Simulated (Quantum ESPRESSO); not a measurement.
# ZrO2 (Fm-3m): phonons against volume, part 3 of 8

Aim: how the vibrations of ZrO2 shift with volume, and the expansion that follows.

Quantum ESPRESSO 7.5; DFT LDA, scalar-relativistic, plane waves, GBRV ultrasoft pseudopotentials.

So far. Step 2 (A first coarse run): The start is under -6.3 GPa at this level and looks like an insulator or semiconductor on this mesh. Step 3 (Finding the static equilibrium): After the last step pw.x solved the final cell once more on a basis chosen for it, which moves the energy without moving the atoms.

The database entry behind the starting cell differs from later determinations by our own check (about 0.5 % short), so it need not match the best structure at ambient conditions.

### Step 4. Self-consistent run

A tight ground state at this cell gives the energy of this member; its pressure is the stress at this cutoff, which can carry an offset from the finite basis.

The input, scf.in:

```
&CONTROL
  calculation = 'scf'
  prefix      = 'x'
  outdir      = './tmp'
  pseudo_dir  = './pseudo'
  tprnfor     = .true.
  tstress     = .true.
/
&SYSTEM
  ibrav       = 0
  nat         = 3
  ntyp        = 2
  ecutwfc     = 45.0
  ecutrho     = 270.0
  occupations = 'fixed'
  nbnd        = 14
/
&ELECTRONS
  conv_thr         = 1.0d-12
  mixing_beta      = 0.7
  electron_maxstep = 100
/
ATOMIC_SPECIES
 Zr     91.2240  Zr.upf
 O      15.9990  O.upf
CELL_PARAMETERS angstrom
     0.000000000    2.514113162    2.514113162
     2.514113162    0.000000000    2.514113162
     2.514113162    2.514113162    0.000000000
ATOMIC_POSITIONS crystal
 Zr     0.000000000   0.000000000   0.000000000
 O      0.250000000   0.250000000   0.250000000
 O      0.750000000   0.750000000   0.750000000
K_POINTS automatic
 8 8 8 0 0 0
```

Run with:

```sh
$ OMP_NUM_THREADS=1 mpirun -n 8 pw.x -nk 8 -in scf.in > scf.out
```

Output:

```text
[banner, memory and clock lines left out]
Program PWSCF v.7.5

     Message from routine setup:
     using ibrav=0 with symmetry is DISCOURAGED, use correct ibrav instead

     G-vector sticks info

     bravais-lattice index     =            0
     lattice parameter (alat)  =       6.7189  a.u.
     unit-cell volume          =     214.4772 (a.u.)^3
     number of atoms/cell      =            3
     number of atomic types    =            2
     number of electrons       =        24.00
     number of Kohn-Sham states=           14
     kinetic-energy cutoff     =      45.0000  Ry
     charge density cutoff     =     270.0000  Ry
     scf convergence threshold =      1.0E-12
     mixing beta               =       0.7000
     number of iterations used =            8  plain     mixing
     Exchange-correlation= SLA  PZ   NOGX NOGC
                           (   1   1   0   0   0   0   0)

     celldm(1)=   6.718908  celldm(2)=   0.000000  celldm(3)=   0.000000
     celldm(4)=   0.000000  celldm(5)=   0.000000  celldm(6)=   0.000000

     crystal axes: (cart. coord. in units of alat)
               a(1) = (   0.000000   0.707107   0.707107 )
               a(2) = (   0.707107   0.000000   0.707107 )
               a(3) = (   0.707107   0.707107   0.000000 )

     reciprocal axes: (cart. coord. in units 2 pi/alat)
               b(1) = ( -0.707107  0.707107  0.707107 )
               b(2) = (  0.707107 -0.707107  0.707107 )
               b(3) = (  0.707107  0.707107 -0.707107 )

     PseudoPot. # 1 for Zr read from file:
     ./pseudo/Zr.upf
     Pseudo is Ultrasoft + core correction, Zval = 12.0
     Using radial grid of  887 points,  6 beta functions with:
                l(1) =   0
                l(2) =   0
                l(3) =   1
                l(4) =   1
                l(5) =   2
                l(6) =   2
     Q(r) pseudized with  6 coefficients,  rinner =    1.200   1.200   1.200
                                                       1.200   1.200

     PseudoPot. # 2 for O  read from file:
     ./pseudo/O.upf
     Pseudo is Ultrasoft + core correction, Zval =  6.0
     Using radial grid of  737 points,  5 beta functions with:
                l(1) =   0
                l(2) =   0
                l(3) =   1
                l(4) =   1
                l(5) =   2
     Q(r) pseudized with  8 coefficients,  rinner =    0.900   0.900   0.900
                                                       0.900   0.900

     atomic species   valence    mass     pseudopotential
     Zr               12.00    91.22400     Zr( 1.00)
     O                 6.00    15.99900     O ( 1.00)

     48 Sym. Ops., with inversion, found

   Cartesian axes

     site n.     atom                  positions (alat units)
         1        Zr     tau(   1) = (   0.0000000   0.0000000   0.0000000  )
         2        O      tau(   2) = (   0.3535534   0.3535534   0.3535534  )
         3        O      tau(   3) = (   1.0606602   1.0606602   1.0606602  )

     number of k points=    29
                       cart. coord. in units 2pi/alat
        k(    1) = (   0.0000000   0.0000000   0.0000000), wk =   0.0039062
        k(    2) = (   0.0883883   0.0883883  -0.0883883), wk =   0.0312500
        k(    3) = (   0.1767767   0.1767767  -0.1767767), wk =   0.0312500
        k(    4) = (   0.2651650   0.2651650  -0.2651650), wk =   0.0312500
        k(    5) = (  -0.3535534  -0.3535534   0.3535534), wk =   0.0156250
        k(    6) = (   0.1767767   0.0000000   0.0000000), wk =   0.0234375
        k(    7) = (   0.2651650   0.0883883  -0.0883883), wk =   0.0937500
        k(    8) = (   0.3535534   0.1767767  -0.1767767), wk =   0.0937500
        k(    9) = (  -0.2651650  -0.4419417   0.4419417), wk =   0.0937500
        k(   10) = (  -0.1767767  -0.3535534   0.3535534), wk =   0.0937500
        k(   11) = (  -0.0883883  -0.2651650   0.2651650), wk =   0.0937500
        k(   12) = (   0.0000000  -0.1767767   0.1767767), wk =   0.0468750
        k(   13) = (   0.3535534   0.0000000   0.0000000), wk =   0.0234375
        k(   14) = (   0.4419417   0.0883883  -0.0883883), wk =   0.0937500
        k(   15) = (  -0.1767767  -0.5303301   0.5303301), wk =   0.0937500
        k(   16) = (  -0.0883883  -0.4419417   0.4419417), wk =   0.0937500
[...]
k(   22) = (   0.3535534   0.1767767   0.0000000), wk =   0.0937500
        k(   23) = (  -0.2651650  -0.4419417   0.6187184), wk =   0.1875000
        k(   24) = (  -0.1767767  -0.3535534   0.5303301), wk =   0.0937500
        k(   25) = (  -0.1767767  -0.5303301   0.7071068), wk =   0.0937500
        k(   26) = (  -0.0883883  -0.4419417   0.6187184), wk =   0.1875000
        k(   27) = (   0.0000000  -0.3535534   0.5303301), wk =   0.0937500
        k(   28) = (  -0.7071068   0.1767767  -0.0000000), wk =   0.0468750
        k(   29) = (  -0.7071068   0.3535534   0.0000000), wk =   0.0234375

     Dense  grid:    16145 G-vectors     FFT dimensions: (  36,  36,  36)

     Smooth grid:     8801 G-vectors     FFT dimensions: (  30,  30,  30)

     Check: negative core charge=   -0.000003

     Initial potential from superposition of free atoms

     starting charge      23.9982, renormalised to      24.0000

     negative rho (up, down):  6.053E-02 0.000E+00
     Starting wfcs are   21 randomized atomic wfcs

     per-process dynamical memory:    20.4 Mb

     Self-consistent Calculation

     iteration #  1     ecut=    45.00 Ry     beta= 0.70
     Davidson diagonalization with overlap
     ethr =  1.00E-02,  avg # of iterations =  2.0

     negative rho (up, down):  6.286E-02 0.000E+00

     total energy              =    -163.81498139 Ry
     estimated scf accuracy    <       1.08974235 Ry

     iteration #  2     ecut=    45.00 Ry     beta= 0.70
     Davidson diagonalization with overlap
     ethr =  4.54E-03,  avg # of iterations =  4.1

     negative rho (up, down):  6.312E-02 0.000E+00

     total energy              =    -163.83564303 Ry
     estimated scf accuracy    <       2.48463029 Ry

     iteration #  3     ecut=    45.00 Ry     beta= 0.70
     Davidson diagonalization with overlap
     ethr =  4.54E-03,  avg # of iterations =  2.7

     negative rho (up, down):  6.351E-02 0.000E+00

     total energy              =    -164.35646611 Ry
     estimated scf accuracy    <       0.01224046 Ry

     iteration #  4     ecut=    45.00 Ry     beta= 0.70
     Davidson diagonalization with overlap
     ethr =  5.10E-05,  avg # of iterations =  3.5

     negative rho (up, down):  6.429E-02 0.000E+00

     total energy              =    -164.35673536 Ry
     estimated scf accuracy    <       0.01093868 Ry

[...]
negative rho (up, down):  6.454E-02 0.000E+00

     total energy              =    -164.35921785 Ry
     estimated scf accuracy    <          5.0E-09 Ry

     iteration # 12     ecut=    45.00 Ry     beta= 0.70
     Davidson diagonalization with overlap
     ethr =  2.09E-11,  avg # of iterations =  2.9

     negative rho (up, down):  6.454E-02 0.000E+00

     total energy              =    -164.35921785 Ry
     estimated scf accuracy    <          3.3E-10 Ry

     iteration # 13     ecut=    45.00 Ry     beta= 0.70
     Davidson diagonalization with overlap
     ethr =  1.36E-12,  avg # of iterations =  1.7

     negative rho (up, down):  6.454E-02 0.000E+00

     total energy              =    -164.35921785 Ry
     estimated scf accuracy    <          1.5E-10 Ry

     iteration # 14     ecut=    45.00 Ry     beta= 0.70
     Davidson diagonalization with overlap
     ethr =  6.34E-13,  avg # of iterations =  3.3

     negative rho (up, down):  6.454E-02 0.000E+00

     total energy              =    -164.35921785 Ry
     estimated scf accuracy    <          1.0E-10 Ry

     iteration # 15     ecut=    45.00 Ry     beta= 0.70
     Davidson diagonalization with overlap
     ethr =  4.23E-13,  avg # of iterations =  2.2

     negative rho (up, down):  6.454E-02 0.000E+00

     total energy              =    -164.35921785 Ry
     estimated scf accuracy    <          1.5E-12 Ry

     iteration # 16     ecut=    45.00 Ry     beta= 0.70
     Davidson diagonalization with overlap
     ethr =  1.00E-13,  avg # of iterations =  1.5

     negative rho (up, down):  6.454E-02 0.000E+00

     End of self-consistent calculation

          k = 0.0000 0.0000 0.0000 (  1067 PWs)   bands (ev):

   -35.2127 -13.1004 -13.1004 -13.1004  -5.5996  -2.7723   6.9968   6.9968
     6.9968  11.9409  11.9409  11.9409  15.8462  15.8462

          k = 0.0884 0.0884-0.0884 (  1085 PWs)   bands (ev):

   -35.2042 -13.2368 -13.1131 -13.1131  -5.3508  -2.9530   7.1556   7.1556
     7.4552  11.5662  11.6382  11.6382  16.1656  16.1656

          k = 0.1768 0.1768-0.1768 (  1089 PWs)   bands (ev):

   -35.1833 -13.5401 -13.1433 -13.1433  -4.8284  -3.2589   7.5420   7.5420
     8.5163  10.8201  11.1244  11.1244  16.6193  16.6193

          k = 0.2652 0.2652-0.2652 (  1095 PWs)   bands (ev):

   -35.1624 -13.8144 -13.1732 -13.1732  -4.5647  -3.2377   7.9098   7.9098
     9.4926  10.1991  10.8472  10.8472  16.6591  16.6591

          k =-0.3536-0.3536 0.3536 (  1104 PWs)   bands (ev):

   -35.1537 -13.9212 -13.1855 -13.1855  -4.5674  -3.0968   8.0442   8.0442
     9.8590   9.9552  10.8089  10.8089  16.5493  16.5493

          k = 0.1768 0.0000 0.0000 (  1082 PWs)   bands (ev):

   -35.2013 -13.2520 -13.1321 -13.1321  -5.2605  -3.0188   7.1969   7.1969
     7.6588  10.6691  11.9856  11.9856  16.0310  16.3797

          k = 0.2652 0.0884-0.0884 (  1089 PWs)   bands (ev):

   -35.1846 -13.4764 -13.1678 -13.1669  -4.7961  -3.3076   7.5069   7.5224
     8.5854   9.7506  11.6988  11.7631  16.3742  16.7537

          k = 0.3536 0.1768-0.1768 (  1094 PWs)   bands (ev):

   -35.1637 -13.7323 -13.2245 -13.1967  -4.4064  -3.4124   7.8417   7.9024
     9.2859   9.7015  11.2005  11.3294  16.5978  16.8641

          k =-0.2652-0.4419 0.4419 (  1097 PWs)   bands (ev):

   -35.1509 -13.8733 -13.2748 -13.2045  -4.3841  -3.2238   7.8706   8.2040
     9.2892  10.3406  10.8281  11.1016  16.6558  16.6842

          k =-0.1768-0.3536 0.3536 (  1095 PWs)   bands (ev):

   -35.1538 -13.8364 -13.2869 -13.1858  -4.3754  -3.2808   7.7645   8.2872
     9.4972  10.1826  10.3428  11.4456  16.4539  16.9335

          k =-0.0884-0.2652 0.2652 (  1094 PWs)   bands (ev):

   -35.1706 -13.6424 -13.2492 -13.1514  -4.5054  -3.4129   7.5659   7.9600
     9.2941  10.0176  10.3537  11.8290  16.4209  17.0361

          k = 0.0000-0.1768 0.1768 (  1087 PWs)   bands (ev):

   -35.1915 -13.3945 -13.1753 -13.1211  -4.9944  -3.1856   7.3130   7.4506
     8.1627  10.7727  10.9224  12.0240  16.2592  16.6878

          k = 0.3536 0.0000 0.0000 (  1094 PWs)   bands (ev):

   -35.1736 -13.5811 -13.2079 -13.2079  -4.4340  -3.5374   7.7801   7.7801
     8.5544   9.3473  11.9221  11.9221  16.5201  16.7647

          k = 0.4419 0.0884-0.0884 (  1081 PWs)   bands (ev):

   -35.1568 -13.7462 -13.2814 -13.2422  -4.0026  -3.7162   7.6525   8.1997
     8.3546  10.4351  11.5683  11.5738  16.7664  16.8007

          k =-0.1768-0.5303 0.5303 (  1096 PWs)   bands (ev):

   -35.1440 -13.8164 -13.4110 -13.2500  -4.0126  -3.4683   7.3696   8.6108
     8.6745  10.8735  11.2459  11.3111  16.7126  17.0019

          k =-0.0884-0.4419 0.4419 (  1102 PWs)   bands (ev):

   -35.1428 -13.7594 -13.5166 -13.2269  -4.0009  -3.4462   7.4695   8.7601
     8.9482   9.9811  11.2227  11.6142  16.4875  17.2425

          k = 0.0000-0.3536 0.3536 (  1097 PWs)   bands (ev):

[...]
k = 0.5303-0.0000 0.0000 (  1090 PWs)   bands (ev):

[...]
k =-0.0884-0.6187 0.6187 (  1098 PWs)   bands (ev):

[...]
k = 0.0000-0.5303 0.5303 (  1101 PWs)   bands (ev):

[...]
k =-0.7071 0.0000 0.0000 (  1106 PWs)   bands (ev):

[...]
k = 0.3536 0.1768 0.0000 (  1090 PWs)   bands (ev):

   -35.1678 -13.6329 -13.2781 -13.1832  -4.3323  -3.5485   7.6376   8.0411
[...]
k =-0.2652-0.4419 0.6187 (  1090 PWs)   bands (ev):

   -35.1510 -13.7624 -13.3883 -13.2175  -4.0719  -3.5320   7.6697   8.3953
[...]
k =-0.1768-0.3536 0.5303 (  1108 PWs)   bands (ev):

   -35.1440 -13.8110 -13.4341 -13.2344  -4.1003  -3.3723   7.6769   8.3175
[...]
k =-0.1768-0.5303 0.7071 (  1084 PWs)   bands (ev):

   -35.1441 -13.8220 -13.3789 -13.2743  -3.8684  -3.6208   7.1639   8.3925
     8.8763  10.9142  11.4113  11.4906  16.6984  17.0502

          k =-0.0884-0.4419 0.6187 (  1094 PWs)   bands (ev):

   -35.1371 -13.7770 -13.5314 -13.2873  -3.8442  -3.4930   7.1976   8.2155
     9.4297  10.3400  11.2482  11.9804  16.7762  17.1934

          k = 0.0000-0.3536 0.5303 (  1100 PWs)   bands (ev):

   -35.1399 -13.6934 -13.6005 -13.2598  -3.7710  -3.6185   7.5327   8.1004
     9.4746   9.9271  11.4202  11.7231  16.6405  17.2519

          k =-0.7071 0.1768-0.0000 (  1094 PWs)   bands (ev):

   -35.1342 -13.8913 -13.4202 -13.3161  -3.9909  -3.3028   6.6027   8.7022
     9.4744  10.6499  10.9895  12.3946  16.5867  17.3388

          k =-0.7071 0.3536 0.0000 (  1084 PWs)   bands (ev):

   -35.1342 -13.6642 -13.6642 -13.3188  -3.6359  -3.6359   7.5116   7.6160
    10.0337  10.0337  11.0650  12.2828  17.0044  17.1810

     highest occupied, lowest unoccupied level (ev):    12.4974   15.8462

!    total energy              =    -164.35921785 Ry
     estimated scf accuracy    <          4.9E-14 Ry

     The total energy is the sum of the following terms:
     one-electron contribution =     -21.61904321 Ry
     hartree contribution      =      26.39324937 Ry
     xc contribution           =     -32.34616339 Ry
     ewald contribution        =    -136.78726063 Ry

     convergence has been achieved in  16 iterations

     negative rho (up, down):  6.454E-02 0.000E+00

     Forces acting on atoms (cartesian axes, Ry/au):

     atom    1 type  1   force =     0.00000000    0.00000000   -0.00000000
     atom    2 type  2   force =    -0.00000000    0.00000000   -0.00000000
     atom    3 type  2   force =     0.00000000   -0.00000000    0.00000000

     Total force =     0.000000     Total SCF correction =     0.000000

     Computing stress (Cartesian axis) and pressure

     negative rho (up, down):  6.454E-02 0.000E+00
          total   stress  (Ry/bohr**3)                   (kbar)     P=        0.34
   0.00000232  -0.00000000  -0.00000000            0.34       -0.00       -0.00
  -0.00000000   0.00000232  -0.00000000           -0.00        0.34       -0.00
  -0.00000000  -0.00000000   0.00000232           -0.00       -0.00        0.34

     XML data file, charge density, pseudopotentials, collected wavefunctions
```

Wall time 3.6 s (8 MPI ranks of Intel Xeon at 2.70GHz, shared host); 27 s of CPU time.

On a basis chosen for the relaxed cell the pressure is 0.034 GPa, small enough for phonons.

(Part 3 of 8 ends here.)

[Logs are printed without paths, hosts, clocks, repeated set-up lines and the standing remarks that a program may print on its own settings, such as how far it seeks lower states.]

[Hosts, paths, dates, database ids (printed as entryN), source tags and the programs' standing remarks are cut or masked in the printed files.]

[A step with changed settings may run another functional than the one named; its input shows which.]

[Of the runs on displaced cells, only some may be shown.]
